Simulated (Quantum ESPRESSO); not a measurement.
**Optical response of CaS (Oldhamite)**

Wanted: where CaS (Oldhamite) starts to absorb, how strongly, and its refractive index. The cell comes from an older database entry, whose edges can differ from later determinations, mostly by under a per cent.

Program: Quantum ESPRESSO 7.5. Level of theory: DFT, PBE, plane waves with norm-conserving potentials (PseudoDojo), scalar-relativistic, independent-particle optical response without local fields and without the non-local commutator. Results are calculated unless marked as measured.

The database entry behind the starting cell differs from later determinations by our own check (0.1 to 0.3 % short, probably kX units), so it need not match the best structure at ambient conditions.

## (1) The structure

Symmetry: Fm-3m, No. 225, cubic system. Conventional cell: a = 5.686 Å, b = 5.686 Å, c = 5.686 Å, α = 90.00°, β = 90.00°, γ = 90.00°. Ca has 6 S at 2.84 Å nearest. Nearest to S lie 6 Ca at 2.84 Å. Farther neighbours and most contacts between anions are not listed.

## (2) Ground state

First the ground state: is it a metal or has it a gap?

This step: DFT, PBE, plane waves with norm-conserving potentials (PseudoDojo), scalar-relativistic, ground state (Quantum ESPRESSO 7.5).

The input, scf.in:

```
&control
  calculation = 'scf'
  prefix = 'x'
  outdir = './tmp'
  pseudo_dir = './'
  verbosity = 'high'
/
&system
  ibrav = 0
  nat = 2
  ntyp = 2
  ecutwfc = 70
  occupations = 'smearing'
  smearing = 'fd'
  degauss = 0.003675
  nbnd = 12
/
&electrons
  conv_thr = 1e-09
  electron_maxstep = 100
/
ATOMIC_SPECIES
  Ca 1.0 Ca.upf
  S 1.0 S.upf
CELL_PARAMETERS angstrom
  0.000000000000 2.843000000000 2.843000000000
  2.843000000000 0.000000000000 2.843000000000
  2.843000000000 2.843000000000 0.000000000000
ATOMIC_POSITIONS crystal
  Ca 0.000000000000 0.000000000000 0.000000000000
  S 0.500000000000 0.500000000000 0.500000000000
K_POINTS automatic
  7 7 7 0 0 0
```

Launch:

```bash
mpirun -n 4 pw.x -nk 4 -in scf.in
```

The program printed:

```text
for quantum simulation of materials; please cite

     using ibrav=0 with symmetry is DISCOURAGED, use correct ibrav instead

     G-vector sticks info
     --------------------
     sticks:   dense  smooth     PW     G-vecs:    dense   smooth      PW
     Sum        1111    1111    313                24357    24357    3839

     Using Slab Decomposition

     bravais-lattice index     =            0
     lattice parameter (alat)  =       7.5979  a.u.
     unit-cell volume          =     310.1396 (a.u.)^3
     number of atoms/cell      =            2
     number of atomic types    =            2
     number of electrons       =        16.00
     number of Kohn-Sham states=           12
     kinetic-energy cutoff     =      70.0000  Ry
     charge density cutoff     =     280.0000  Ry
     scf convergence threshold =      1.0E-09
     mixing beta               =       0.7000
     number of iterations used =            8  plain     mixing
     Exchange-correlation= PBE
                           (   1   4   3   4   0   0   0)

     celldm(1)=   7.597850  celldm(2)=   0.000000  celldm(3)=   0.000000
     celldm(4)=   0.000000  celldm(5)=   0.000000  celldm(6)=   0.000000

     crystal axes: (cart. coord. in units of alat)
               a(1) = (   0.000000   0.707107   0.707107 )
               a(2) = (   0.707107   0.000000   0.707107 )
               a(3) = (   0.707107   0.707107   0.000000 )

     reciprocal axes: (cart. coord. in units 2 pi/alat)
               b(1) = ( -0.707107  0.707107  0.707107 )
               b(2) = (  0.707107 -0.707107  0.707107 )
               b(3) = (  0.707107  0.707107 -0.707107 )

     ./Ca.upf
     Pseudo is Norm-conserving + core correction, Zval = 10.0
     Generated using ONCVPSP code by D. R. Hamann
     Using radial grid of 1766 points,  6 beta functions with:
                l(1) =   0
                l(2) =   0
                l(3) =   1
                l(4) =   1
                l(5) =   2
                l(6) =   2

     ./S.upf
     Pseudo is Norm-conserving + core correction, Zval =  6.0
     Generated using ONCVPSP code by D. R. Hamann
     Using radial grid of 1146 points,  6 beta functions with:
                l(1) =   0
                l(2) =   0
                l(3) =   1
                l(4) =   1
                l(5) =   2
                l(6) =   2

     atomic species   valence    mass     pseudopotential
     Ca               10.00     1.00000     Ca( 1.00)
     S                 6.00     1.00000     S ( 1.00)

     48 Sym. Ops., with inversion, found

                                    s                        frac. trans.

     [... symmetry matrices left out ...]
   Cartesian axes

     site n.     atom                  positions (alat units)
         1        Ca     tau(   1) = (   0.0000000   0.0000000   0.0000000  )
         2        S      tau(   2) = (   0.7071068   0.7071068   0.7071068  )

   Crystallographic axes

     site n.     atom                  positions (cryst. coord.)
         1        Ca     tau(   1) = (  0.0000000  0.0000000  0.0000000  )
         2        S      tau(   2) = (  0.5000000  0.5000000  0.5000000  )

     number of k points=    20  Fermi-Dirac smearing, width (Ry)=  0.0037
                       cart. coord. in units 2pi/alat
        k(    1) = (   0.0000000   0.0000000   0.0000000), wk =   0.0058309
        k(    2) = (   0.1010153   0.1010153  -0.1010153), wk =   0.0466472
        k(    3) = (   0.2020305   0.2020305  -0.2020305), wk =   0.0466472
        k(    4) = (   0.3030458   0.3030458  -0.3030458), wk =   0.0466472
        k(    5) = (   0.2020305  -0.0000000   0.0000000), wk =   0.0349854
        k(    6) = (   0.3030458   0.1010153  -0.1010153), wk =   0.1399417
        k(    7) = (   0.4040610   0.2020305  -0.2020305), wk =   0.1399417
        k(    8) = (  -0.2020305  -0.4040610   0.4040610), wk =   0.1399417
        k(    9) = (  -0.1010153  -0.3030458   0.3030458), wk =   0.1399417
        k(   10) = (  -0.0000000  -0.2020305   0.2020305), wk =   0.0699708
        k(   11) = (   0.4040610  -0.0000000   0.0000000), wk =   0.0349854
        k(   12) = (   0.5050763   0.1010153  -0.1010153), wk =   0.1399417
        k(   13) = (  -0.1010153  -0.5050763   0.5050763), wk =   0.1399417
        k(   14) = (   0.0000000  -0.4040610   0.4040610), wk =   0.0699708
        k(   15) = (   0.6060915  -0.0000000   0.0000000), wk =   0.0349854
        k(   16) = (  -0.0000000  -0.6060915   0.6060915), wk =   0.0699708
[...]
cryst. coord.
[...]
k(   13) = (  -0.0000000   0.2857143  -0.4285714), wk =   0.1399417
        k(   14) = (   0.0000000   0.2857143  -0.2857143), wk =   0.0699708
        k(   15) = (   0.0000000   0.4285714   0.4285714), wk =   0.0349854
        k(   16) = (   0.0000000   0.4285714  -0.4285714), wk =   0.0699708
        k(   17) = (   0.1428571   0.2857143   0.4285714), wk =   0.1399417
        k(   18) = (   0.1428571   0.2857143  -0.4285714), wk =   0.2798834
        k(   19) = (   0.1428571   0.4285714  -0.4285714), wk =   0.1399417
        k(   20) = (   0.1428571   0.4285714  -0.2857143), wk =   0.1399417

     Dense  grid:    24357 G-vectors     FFT dimensions: (  45,  45,  45)

     Initial potential from superposition of free atoms

     starting charge      15.9950, renormalised to      16.0000
     Starting wfcs are    9 randomized atomic wfcs +    3 random wfcs

     Self-consistent Calculation

     iteration #  1     ecut=    70.00 Ry     beta= 0.70
     Davidson diagonalization with overlap

            54 MiB given to the printing process from OS
            23 MiB allocation reported by mallinfo(arena+hblkhd)
------------------
     ethr =  1.00E-02,  avg # of iterations =  8.7

     Threshold (ethr) on eigenvalues was too large:
     Diagonalizing with lowered threshold

     Davidson diagonalization with overlap

            56 MiB given to the printing process from OS
            25 MiB allocation reported by mallinfo(arena+hblkhd)
------------------
     ethr =  5.21E-04,  avg # of iterations =  3.4

     total energy              =     -99.79192401 Ry
     estimated scf accuracy    <       0.07493158 Ry

     iteration #  2     ecut=    70.00 Ry     beta= 0.70
     Davidson diagonalization with overlap

            65 MiB given to the printing process from OS
            29 MiB allocation reported by mallinfo(arena+hblkhd)
------------------
     ethr =  4.68E-04,  avg # of iterations =  6.2

     total energy              =     -99.80970230 Ry
     estimated scf accuracy    <       0.02880431 Ry

     iteration #  3     ecut=    70.00 Ry     beta= 0.70
     Davidson diagonalization with overlap

            66 MiB given to the printing process from OS
            30 MiB allocation reported by mallinfo(arena+hblkhd)
------------------
     ethr =  1.80E-04,  avg # of iterations =  2.5

     total energy              =     -99.81663712 Ry
     estimated scf accuracy    <       0.00051050 Ry

     iteration #  4     ecut=    70.00 Ry     beta= 0.70
     Davidson diagonalization with overlap

            67 MiB given to the printing process from OS
            30 MiB allocation reported by mallinfo(arena+hblkhd)
------------------
     c_bands:  3 eigenvalues not converged
     ethr =  3.19E-06,  avg # of iterations = 12.3

     total energy              =     -99.81683464 Ry
     estimated scf accuracy    <       0.00009933 Ry

     iteration #  5     ecut=    70.00 Ry     beta= 0.70
     Davidson diagonalization with overlap

            68 MiB given to the printing process from OS
            31 MiB allocation reported by mallinfo(arena+hblkhd)
------------------
     ethr =  6.21E-07,  avg # of iterations =  4.5

     total energy              =     -99.81685767 Ry
     estimated scf accuracy    <       0.00000032 Ry

     iteration #  6     ecut=    70.00 Ry     beta= 0.70
     Davidson diagonalization with overlap

            69 MiB given to the printing process from OS
            32 MiB allocation reported by mallinfo(arena+hblkhd)
------------------
     ethr =  2.01E-09,  avg # of iterations =  4.9

     total energy              =     -99.81685852 Ry
     estimated scf accuracy    <       0.00000005 Ry

     iteration #  7     ecut=    70.00 Ry     beta= 0.70
     Davidson diagonalization with overlap

            69 MiB given to the printing process from OS
            33 MiB allocation reported by mallinfo(arena+hblkhd)
------------------
     ethr =  3.12E-10,  avg # of iterations =  2.5

     total energy              =     -99.81685853 Ry
     estimated scf accuracy    <          1.1E-09 Ry

     iteration #  8     ecut=    70.00 Ry     beta= 0.70
     Davidson diagonalization with overlap

            70 MiB given to the printing process from OS
            33 MiB allocation reported by mallinfo(arena+hblkhd)
------------------
     ethr =  7.01E-12,  avg # of iterations =  4.8

     End of self-consistent calculation

          k = 0.0000 0.0000 0.0000 (  3119 PWs)   bands (ev):

   -33.1262 -14.0980 -14.0980 -14.0980  -5.2465   6.0887   6.0887   6.0887
    10.2518  10.2518  10.2518  10.2714

     occupation numbers
     1.0000   1.0000   1.0000   1.0000   1.0000   1.0000   1.0000   1.0000
     0.0000   0.0000   0.0000   0.0000

          k = 0.1010 0.1010-0.1010 (  3077 PWs)   bands (ev):

   -33.1241 -14.1308 -14.1005 -14.1005  -5.1068   5.2670   5.8039   5.8039
    10.2555  10.5450  10.5450  11.2303

     occupation numbers
     1.0000   1.0000   1.0000   1.0000   1.0000   1.0000   1.0000   1.0000
     0.0000   0.0000   0.0000   0.0000

          k = 0.2020 0.2020-0.2020 (  3040 PWs)   bands (ev):

   -33.1192 -14.2027 -14.1061 -14.1061  -4.7725   3.9543   5.2984   5.2984
    10.4678  11.2728  11.2728  12.6094

     occupation numbers
     1.0000   1.0000   1.0000   1.0000   1.0000   1.0000   1.0000   1.0000
     0.0000   0.0000   0.0000   0.0000

          k = 0.3030 0.3030-0.3030 (  3064 PWs)   bands (ev):

   -33.1153 -14.2588 -14.1106 -14.1106  -4.4774   3.1044   4.9723   4.9723
    11.0787  12.1205  12.1205  12.4267

     occupation numbers
     1.0000   1.0000   1.0000   1.0000   1.0000   1.0000   1.0000   1.0000
     0.0000   0.0000   0.0000   0.0000

     [... further k points left out ...]

     the Fermi energy is     7.1655 ev

!    total energy              =     -99.81685854 Ry
     estimated scf accuracy    <          2.5E-11 Ry
     smearing contrib. (-TS)   =      -0.00000000 Ry
     internal energy E=F+TS    =     -99.81685854 Ry

     The total energy is F=E-TS. E is the sum of the following terms:
     one-electron contribution =     -27.28101197 Ry
     hartree contribution      =      18.83854329 Ry
     xc contribution           =     -21.17332894 Ry
     ewald contribution        =     -70.20106092 Ry

     convergence has been achieved in   8 iterations

     XML data file, charge density, pseudopotentials, collected wavefunctions

                                        0.00s GPU  (     284 calls)

=------------------------------------------------------------------------------=
   JOB DONE.
=------------------------------------------------------------------------------=
```

Wall time 9.5 s (4 MPI ranks of Arm Neoverse N1, shared host); peak memory 0.07 GiB.

Read-outs, printed or worked out from the files:

- total energy: -99.82 Ry
- gap on the k-mesh: 2.420 eV
- direct gap on the mesh: 3.209 eV

There is a gap, 2.42 eV on this mesh (points off the mesh can give less), so no carriers' term is needed.

[end of part 1 of 3]

[Machine, clock, banner and «Message from routine» lines are left out of the logs.]

[Logs are printed without paths, hosts, clocks, repeated set-up lines and the standing remarks that a program may print on its own settings, such as how far it seeks lower states.]

[Hosts, paths, dates, database ids (printed as entryN), source tags and the programs' standing remarks are cut or masked in the printed files.]
